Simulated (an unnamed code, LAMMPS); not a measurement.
**A ladder of settings on aqueous Rb+ and HSO4-, 2.0 mol of salt per kg of water at 360 K (182 atoms)**

Aim: see how far forces, energy, pressure and gap of aqueous Rb+ and HSO4-, 2.0 mol of salt per kg of water at 360 K (182 atoms) move when the settings change, and what each change costs. A setting counts as converged where the r.m.s. difference of forces stays under 1 % of the r.m.s. force.

Calculated with the unnamed code; Kohn-Sham DFT, PBE+D3(BJ), PAW (set soft_2), plane waves.

## Step 1: The starting structure

The cell holds 182 atoms: 64 O, 2 S, 114 H and 2 Rb. Its edges and angles: a = 12.267 Å, b = 12.267 Å, c = 12.267 Å, α = 90.0°, β = 90.0°, γ = 90.0°. 56 H2O, 2 Rb+, 2 HSO4- placed at random, at 1.24 g/cm³; overlaps pushed apart, then 10 ps at 420 K with Joung-Cheatham ions (J. Phys. Chem. B 112, 9020 (2008)); MMFF94 bonds, angles, torsions, charges and radii (Halgren, J. Comput. Chem. 17, 490 (1996)) in harmonic and 12-6 forms; SPC/E water (Berendsen, Grigera and Straatsma, J. Phys. Chem. 91, 6269 (1987)). Snapshot after 20 ps at 360 K and fixed volume.

Before any run, some limits are plain. The network of contacts between molecules at the start is that of the classical potential that made the cell, and needn't be the one that DFT or experiment would give. The concentration wasn't checked against solubility and may exceed it. The density was typed from a rule of thumb and may lie off the real one at this temperature. Only the Γ point is sampled in the main run, in a cell whose shortest periodic width is 12 Å.

## Step 2: Making the structure

A classical potential supplies the starting structure, since it reaches far longer times than DFT.

This step: classical MD, Joung-Cheatham ions (J. Phys. Chem. B 112, 9020 (2008)); MMFF94 bonds, angles, torsions, charges and radii (Halgren, J. Comput. Chem. 17, 490 (1996)) in harmonic and 12-6 forms; SPC/E water (Berendsen, Grigera and Straatsma, J. Phys. Chem. 91, 6269 (1987)) (LAMMPS 22 Jul 2025 - Update 4).

Input file in.lmp:

```
# aqueous Rb+ and HSO4-, 2.0 mol of salt per kg of water
units real
atom_style full
boundary p p p
bond_style harmonic
angle_style harmonic
dihedral_style opls
improper_style harmonic
special_bonds lj 0 0 0.5 coul 0 0 0.75
read_data data.lmp
neigh_modify delay 0 every 1 check yes one 4000
comm_modify cutoff 12.0
timestep 0.5
thermo_style custom step time temp pe press density
thermo_modify norm yes
# push overlapping molecules apart
pair_style soft 2.6
pair_coeff * * 0.0
variable a equal ramp(1,60)
fix ad all adapt 1 pair soft a * * v_a
velocity all create 420 614441 mom yes dist gaussian
fix lim all nve/limit 0.03
fix lan all langevin 420 420 50 614442 zero yes
thermo 1000
run 3000 post no
unfix ad
pair_style lj/cut/coul/long 9.0
pair_modify mix arithmetic tail yes
pair_coeff 1 1 0.0763 3.0430   # O
pair_coeff 2 2 0.2681 3.4180   # S
pair_coeff 3 3 0.0763 3.0960   # O
pair_coeff 4 4 0.0100 1.2000   # H
pair_coeff 5 5 0.1553 3.1660   # O
pair_coeff 6 6 0.0000 1.0000   # H
# [... 20 lines left out ...]
compute msd all msd com yes
thermo 5000
fix md all nvt temp 360 360 100
run 20000 post no
print "== T360: mean square displacement over the hold $(c_msd[4]:%.2f) A^2"
unfix md
uncompute msd
write_dump all custom T360.dump id type xs ys zs modify sort id
```

Launch:

```console
lmp -in in.lmp -log none -nocite
```

Numbers of over 12 decimals in the logs are rounded to 6 here.

Log:

```text
LAMMPS (22 Jul 2025 - Update 4)
Reading data file ...
  orthogonal box = (0 0 0) to (12.26673 12.26673 12.26673)
  182 atoms
  orthogonal box = (0 0 0) to (12.26673 12.26673 12.26673)
  122 bonds
  70 angles
  6 dihedrals
   Step          Time           Temp          PotEng         Press         Density
         0   0              420            0.38629906     9834.2719      1.2360012
      1000   500            375.64698      1.078844       32268.33       1.2360012
      2000   1000           396.38243      0.96979967     42651.248      1.2360012
      3000   1500           395.33071      0.92510397     46701.614      1.2360012
PPPM initialization ...
WARNING: System is not charge neutral, net charge = -0.0002
  G vector (1/distance) = 0.30491121
  grid = 8 8 8
  estimated relative force accuracy = 6.3800786e-05
   Step          Time           Temp          PotEng         Press         Density
[... 14 lines left out ...]
      2000   1000           419.55105     -5.723589       1213.9081      1.2360012
   Step          Time           Temp          PotEng         Press         Density
      2000   1000           607.50992     -6.256748       9297.5351      1.2360012
[... 5 lines left out ...]
   Step          Time           Temp          PotEng         Press         Density
[... 4 lines left out ...]
   Step          Time           Temp          PotEng         Press         Density
[... 2 lines left out ...]
     25000   24000          358.63095     -6.3792045     -2828.9025      1.2360012
     30000   29000          361.18407     -6.1881301      3400.4392      1.2360012
     35000   34000          328.75286     -6.2580677     -2211.6827      1.2360012
     37000   36000          375.00366     -6.3396023      1769.2442      1.2360012
== T360: mean square displacement over the hold 48.71 A^2
```

The input also reads data.lmp (atoms, bonds and types; not printed here).

## Step 3: Plane-wave single point

This run is the reference for what follows, at a cutoff of 420 eV.

Input file input.yaml:

```yaml
crystal:
  lattice:
    - [12.26673, 0.0, 0.0]
    - [0.0, 12.26673, 0.0]
    - [0.0, 0.0, 12.26673]
  atoms:
    - { symbol: O, position: [0.80552, 0.17125, 0.43188] }
    - { symbol: S, position: [0.72784, 0.26598, 0.47818] }
    - { symbol: O, position: [0.73046, 0.35132, 0.39549] }
    - { symbol: O, position: [0.78603, 0.2978, 0.57599] }
    - { symbol: O, position: [0.62891, 0.20667, 0.50523] }
    - { symbol: H, position: [0.83396, 0.19284, 0.36377] }
    - { symbol: O, position: [0.81477, 0.68954, 0.79492] }
    - { symbol: S, position: [0.86989, 0.71896, 0.67809] }
    - { symbol: O, position: [0.97745, 0.67375, 0.69211] }
    - { symbol: O, position: [0.86611, 0.83667, 0.67632] }
    - { symbol: O, position: [0.79716, 0.66811, 0.5978] }
    - { symbol: H, position: [0.87137, 0.64668, 0.82831] }
    - { symbol: O, position: [0.7425, 0.80249, 0.33246] }
    - { symbol: H, position: [0.70347, 0.83456, 0.26847] }
    - { symbol: H, position: [0.7639, 0.86204, 0.38386] }
    - { symbol: O, position: [0.01893, 0.43157, 0.3401] }
    - { symbol: H, position: [0.01186, 0.35112, 0.3512] }
    - { symbol: H, position: [0.96088, 0.47005, 0.38246] }
    - { symbol: O, position: [0.61456, 0.0153, 0.59061] }
    - { symbol: H, position: [0.6496, 0.97187, 0.53118] }
    - { symbol: H, position: [0.59585, 0.08954, 0.5626] }
    - { symbol: O, position: [0.87651, 0.52318, 0.47278] }
    - { symbol: H, position: [0.82509, 0.47917, 0.42734] }
    - { symbol: H, position: [0.83548, 0.58293, 0.51008] }
    - { symbol: O, position: [0.02208, 0.69455, 0.43303] }
    - { symbol: H, position: [0.98402, 0.68302, 0.36186] }
    - { symbol: H, position: [0.00784, 0.77032, 0.4595] }
    - { symbol: O, position: [0.46356, 0.9185, 0.74476] }
    - { symbol: H, position: [0.51184, 0.94231, 0.68355] }
    - { symbol: H, position: [0.41543, 0.9804, 0.76707] }
    - { symbol: O, position: [0.44114, 0.82262, 0.14856] }
    - { symbol: H, position: [0.42123, 0.83198, 0.07006] }
    [... 144 atom lines left out ...]
    - { symbol: H, position: [0.93192, 0.21777, 0.18672] }
    - { symbol: O, position: [0.76761, 0.88804, 0.94996] }
    - { symbol: H, position: [0.77557, 0.81708, 0.91061] }
    - { symbol: H, position: [0.82547, 0.93968, 0.92485] }
    - { symbol: Rb, position: [0.18956, 0.6626, 0.94044] }
    - { symbol: Rb, position: [0.10914, 0.53246, 0.57899] }
kpoints:
  mp_grid: { grid: [1, 1, 1] }
hamiltonian:
  xc: pbe
  dispersion: d3bj
scf:
  occupations: { method: gaussian, width: 0.05 }
output:
  forces: true
  stress: true
  populations: intrinsic
  dos:
    method: { smearing: { sigma: 0.15 } }
    de: 0.1
    projected: { site_lists: { H: [H], O: [O], Rb: [Rb], S: [S] } }
  eigenvalues: true
  write_density: true
  write_potential: true
  volumetric_format: npy
```

Launch:

```console
dft run input.yaml --threads 4 --pin off --max-ram 15872MiB --backend cpu --events-out ev --progress --plain --runs-dir out
```

Log:

```text
Engine: dft, aarch64-unknown-linux-gnu
Pseudopotentials: kind: paw
Pseudopotential: O, paw, valence charge 6, recommended cutoff 420 eV (normal), O.paw
Pseudopotential: S, paw, valence charge 6, recommended cutoff 420 eV (normal), S.paw
Pseudopotential: H, paw, valence charge 1, recommended cutoff 420 eV (normal), H.paw
Pseudopotential: Rb, paw, valence charge 9, recommended cutoff 420 eV (normal), Rb.paw
[... 5 lines on functional and potentials left out ...]
Crystal: 182 atoms, lattice volume = 1845.808 Å³
Basis set: ecut = 420 eV, 36137 PW (Γ), exchange–correlation on 180×180×180 points (8 copies of the dense FFT grid, shifted against one another)
Bands: 446, of which v1, the nominal top of the filled ones, is band 264 counted from 1 (263 counted from 0)
Symmetry: 1 space group operations
Space group: P1 (ITA 1), of the structure as read, at distance tolerance 1.2e-4 Å
k-points: 1
[... 9 lines on functional and potentials left out ...]
Initial density: superposition of atomic densities (neutral atoms: chi_scale 0, normalization atom), corrected by the library's trained network
Initial wavefunctions: pseudopotential atomic-orbital guess
Functional: x = pbe(κ = 0.804, μ = 0.219515), c = pbe(β = 0.066725)
SCF iter   1: F=—  HF=-46491.573070 eV  |F-HF|=—  |Δ(HF+E_count)|=         —  Δρ=3.25e-3  dr2=2.33e-1  ethr=1.77e-3  ⟨swp⟩=7.0  Hψ=2137  notcnv=0  defer=85
preconditioner: auto → Resta (q_TF=auto, 2.215 Å⁻¹)  ε∞=2.3  [insulator: Δε(μ)=4.008 eV  Ē_g=17.540 eV  σ=0.050 eV  W_gap=1.00  n_scr=340 (ndim 8)  ℏωp=19.7 eV  f_vac=0.257  D(μ)=0.00/eV (n_scr^D=0)  ε∞_Penn≈2.3]
SCF iter   2: F=—  HF=-46491.454893 eV  |F-HF|=—  |Δ(HF+E_count)|=   1.18e-1  Δρ=1.69e-3  dr2=5.37e-2  ethr=4.42e-5  ⟨swp⟩=2.0  Hψ=777  notcnv=0  defer=175
SCF iter   3: F=—  HF=-46491.429995 eV  |F-HF|=—  |Δ(HF+E_count)|=   2.49e-2  Δρ=7.45e-4  dr2=1.52e-2  ethr=1.02e-5  ⟨swp⟩=2.0  Hψ=542  notcnv=0  defer=175
SCF iter   4: F=—  HF=-46491.424609 eV  |F-HF|=—  |Δ(HF+E_count)|=   5.39e-3  Δρ=2.65e-4  dr2=1.39e-3  ethr=2.88e-6  ⟨swp⟩=2.0  Hψ=542  notcnv=0  defer=175
SCF iter   5: F=—  HF=-46491.424481 eV  |F-HF|=—  |Δ(HF+E_count)|=   1.28e-4  Δρ=1.35e-4  dr2=2.91e-4  ethr=2.63e-7  ⟨swp⟩=3.0  Hψ=583  notcnv=0  defer=175
SCF iter   6: F=—  HF=-46491.424426 eV  |F-HF|=—  |Δ(HF+E_count)|=   5.50e-5  Δρ=4.51e-5  dr2=3.28e-5  ethr=5.51e-8  ⟨swp⟩=2.0  Hψ=535  notcnv=0  defer=175
SCF iter   7: F=—  HF=-46491.427985 eV  |F-HF|=—  |Δ(HF+E_count)|=   3.56e-3  Δρ=1.35e-5  dr2=2.78e-6  ethr=6.20e-9  ⟨swp⟩=2.0  Hψ=708  notcnv=0  defer=175
SCF iter   8: F=—  HF=-46491.427986 eV  |F-HF|=—  |Δ(HF+E_count)|=   1.20e-6  Δρ=7.65e-6  dr2=9.59e-7  ethr=5.26e-10  ⟨swp⟩=3.0  Hψ=584  notcnv=0  defer=175
SCF iter   9: F=-46491.427986 eV  HF=-46491.427986 eV  |F-HF|=9.60e-9  |Δ(HF+E_count)|=   4.15e-8  Δρ=1.79e-6  dr2=5.43e-8  ethr=1.89e-11  ⟨swp⟩=20.0  Hψ=4247  notcnv=0
SCF 1 converged in 9 iterations: F = -46491.427986 eV  dr2 = 5.43e-8
  greatest PAW one-centre occupation: 0.973 electrons in one spin orbital (limit 2), on the Rb atom at site 181 (counted from 0), in its partial waves of l = 0
WARN: The input density's exchange-correlation potential varies sharply where the density is thin. Do not read a vacuum level from v_tot or v_xc, or from such a field of the output density. On a cell that repeats whose density bears no net charge and no dipole along the vacuum's axis use v_es (v_loc + v_h of the components); [...]
SCF converged after 9 iterations
Free energy (F): -46491.427986 eV
Harris-Foulkes:  -46491.427986 eV  (|F-HF|=9.60e-9)
Internal energy: -46491.427986 eV  (E = F + TS)
E sigma→0 (E₀):  -46491.427986 eV
Fermi energy:    0.539994 eV
--- Per-component energies (eV) ---
  E_band       = -4889.630803
  E_kinetic    = 13387.211052
  E_local      = -42649.822230  (includes V_loc(G=0)·N_el)
  E_nonlocal   = 3669.857602
  E_hartree    = 15460.757829
  E_xc         = -6154.595603
  E_vxc        = -7732.367824  (∫ρ·V_xc dr)
  E_paw        = -16649.164439  (= ΣΔE_a)
  E_vpaw       = -2486.056873  (= ΣTr[D̂ρ^β])
  E_aug_tail   = 0.026695  (compensation charges beyond the density's cutoff)
  E_ewald      = -13548.284418
  E_disp       = -7.414473  (pairwise vdW)
  E_smearing   = -0.000000  (= −TS)
  E_closure    = 0.000000  (closes the sum)
  Σ components = -46491.427986   (vs F -46491.427986, Δ=0.00e0)
--- Forces (eV/Å), atoms counted from 1 ---
  atom   1  O     -1.47176550    -0.54125910     1.67575132
  atom   2  S      2.67015931    -1.81216390     0.26561756
  atom   3  O     -0.30139843     0.11634825    -0.44686681
  atom   4  O     -0.06657576     1.21249461     0.93892394
  atom   5  O     -1.14253813     0.93311425    -0.87315928
  atom   6  H      1.59424171     0.41142641    -2.41917903
  atom   7  O     -0.72237037     0.78354839    -0.37683596
  atom   8  S     -1.62805001    -1.17950994     1.20028352
  atom   9  O     -0.53480739    -0.86794244    -0.70142675
  atom  10  O      0.17671254     1.54976795    -0.41848381
  atom  11  O      0.47348016     0.51326802     0.44137858
  atom  12  H      0.84325326    -1.04084832     1.04183657
  atom  13  O     -0.07394723     0.52088034     0.55661331
  atom  14  H      0.36878134     0.08455383    -0.31898692
[...]
atom 181  Rb     0.26422538     0.16632748    -0.24720367
  atom 182  Rb     0.39194814    -0.50856374    -0.25854906
  max |Σ_I F_I| component: 6.47e-5 eV/Å
--- Stress (GPa, compression-positive) ---
       -1.348387      -0.343775       0.495531
       -0.343775      -1.231909      -0.900273
        0.495531      -0.900273      -0.948306
  P = ⅓ Tr σ = -1.1762 GPa (-11.762 kbar)
--- Band table (eV) ---
  k-point 0: bands = ["-26.2063", "-25.9419", "-25.1041", "-25.0897", [... 430 levels ...], "11.4258", "11.4522", "11.4910", "11.5248", "11.5867", "11.6319", "11.6593", "11.6896", "11.7062", "11.7303", "11.7362", "11.7745"]
--- intrinsic populations: 182 sites ---
  site symbol       q [e]
     0      O      6.7954
     1      S      3.5584
     2      O      6.8184
[...]
181     Rb      8.1414
  spilling = 0.000000 (of n_electrons = 528.000000)
```

It took 49 s on 4 threads of Arm Neoverse V1, shared host; peak memory 2.6 GiB; 3 min of CPU time.

Reading the cycles: dr2 is the Hartree energy of the density residual (eV), the measure of convergence; HF is the Harris–Foulkes estimate of the energy, which meets the free energy F at convergence.

The program notes that the exchange-correlation potential is rough where the density is thin.

Numbers from this run:

- free energy: -46491.4280 eV
- free energy per atom: -255.4474 eV/atom
- SCF cycles: 9
- pressure: -1.176 GPa
- r.m.s. force component: 0.6196 eV/Å
- longest force: 3.238 eV/Å
- Fermi energy: 0.54 eV
- gap (highest filled to lowest empty level): 3.829 eV

The r.m.s. force component of 0.62 eV/Å and the pressure of -1.2 GPa set the scale for the differences below.

## Step 4: Own harder PAW set (930 eV)

Another set of potentials is tried, to see how much of the result hangs on them. Both sets freeze the same number of core electrons. Besides, the cutoff goes from 420 to 930 eV.

This step: Kohn-Sham DFT, PBE+D3(BJ), PAW (dft set), plane waves (unnamed code).

input.yaml, the sections that differ from step 3:

```yaml
hamiltonian:
  xc: pbe
  dispersion: d3bj
  pseudopotentials: { kind: paw, source: dft }
output:
  forces: true
  stress: true
  populations: true
  dos:
    method: { smearing: { sigma: 0.1 } }
    de: 0.1
    projected: { site_lists: { H: [H], O: [O], Rb: [Rb], S: [S] } }
  eigenvalues: true
# crystal, kpoints, scf: as in step 3
```

Log:

```text
[...]
Crystal: 182 atoms, lattice volume = 1845.808 Å³
Basis set: ecut = 930 eV, 119009 PW (Γ), exchange–correlation on 288×288×288 points (8 copies of the dense FFT grid, shifted against one another)
Bands: 446, of which v1, the nominal top of the filled ones, is band 264 counted from 1 (263 counted from 0)
Symmetry: 1 space group operations
[...]
k-points: 1
[...]
SCF iter   1: F=—  HF=-46571.011358 eV  |F-HF|=—  |Δ(HF+E_count)|=         —  Δρ=1.15e-1  dr2=2.20e2  ethr=3.10e-3  ⟨swp⟩=8.0  Hψ=2808  notcnv=0  defer=52
[...]
SCF iter  11: F=—  HF=-46505.364641 eV  |F-HF|=—  |Δ(HF+E_count)|=   2.91e-7  Δρ=3.64e-6  dr2=2.00e-7  ethr=2.67e-10  ⟨swp⟩=3.0  Hψ=712  notcnv=0  defer=175
SCF iter  12: F=-46505.364641 eV  HF=-46505.364641 eV  |F-HF|=1.15e-8  |Δ(HF+E_count)|=   4.32e-8  Δρ=9.55e-7  dr2=1.51e-8  ethr=1.89e-11  ⟨swp⟩=25.0  Hψ=4957  notcnv=0
SCF 1 converged in 12 iterations: F = -46505.364641 eV  dr2 = 1.51e-8
[...]
SCF converged after 12 iterations
Free energy (F): -46505.364641 eV
[...]
Internal energy: -46505.364641 eV  (E = F + TS)
E sigma→0 (E₀):  -46505.364641 eV
Fermi energy:    0.533063 eV
[...]
Σ components = -46505.364641   (vs F -46505.364641, Δ=0.00e0)
--- Forces (eV/Å), atoms counted from 1 ---
  atom   1  O     -1.47095275    -0.53923521     1.67063815
  atom   2  S      2.67488675    -1.81453298     0.26792842
  atom   3  O     -0.30502033     0.11612545    -0.44894864
  atom   4  O     -0.06710140     1.21270138     0.93933975
[...]
atom 182  Rb     0.39140012    -0.50828073    -0.25852890
  max |Σ_I F_I| component: 2.73e-5 eV/Å
--- Stress (GPa, compression-positive) ---
       -1.407904      -0.341895       0.496977
       -0.341895      -1.293295      -0.904879
        0.496977      -0.904879      -1.009298
  P = ⅓ Tr σ = -1.2368 GPa (-12.368 kbar)
--- Band table (eV) ---
[...]
--- Löwdin populations: 182 sites ---
  site symbol       q [e]
     0      O      6.6755
     1      S      3.4917
     2      O      6.6949
[...]
181     Rb      8.1444
  spilling = 0.011923 (of n_electrons = 528.000000)
```

It took 2.9 min on 4 threads; peak memory 8.1 GiB; 11 min of CPU time.

Keys that differ from the reference: hamiltonian.pseudopotentials.kind = "paw" and hamiltonian.pseudopotentials.source = "dft".

Forces differ from the reference by 12 meV/Å r.m.s., 1.9 % of their size; the pressure by -0.061 GPa and the gap by +0.0053 eV. It took 2.9 min and 12 cycles; the reference's time can't be set against it, since the two runs asked for unlike analyses.

(Continued in part 2 of 3.)

[Logs are printed without paths, hosts, clocks, repeated set-up lines and the standing remarks that a program may print on its own settings, such as how far it seeks lower states.]

[Hosts, paths, dates, database ids (printed as entryN), source tags and the programs' standing remarks are cut or masked in the printed files.]

[The MMFF94 radii named for the starting cell were scaled by 0.96; in molecules described by MMFF94, hydrogen bound to N, O or S took a small fixed 12-6 site in their place.]
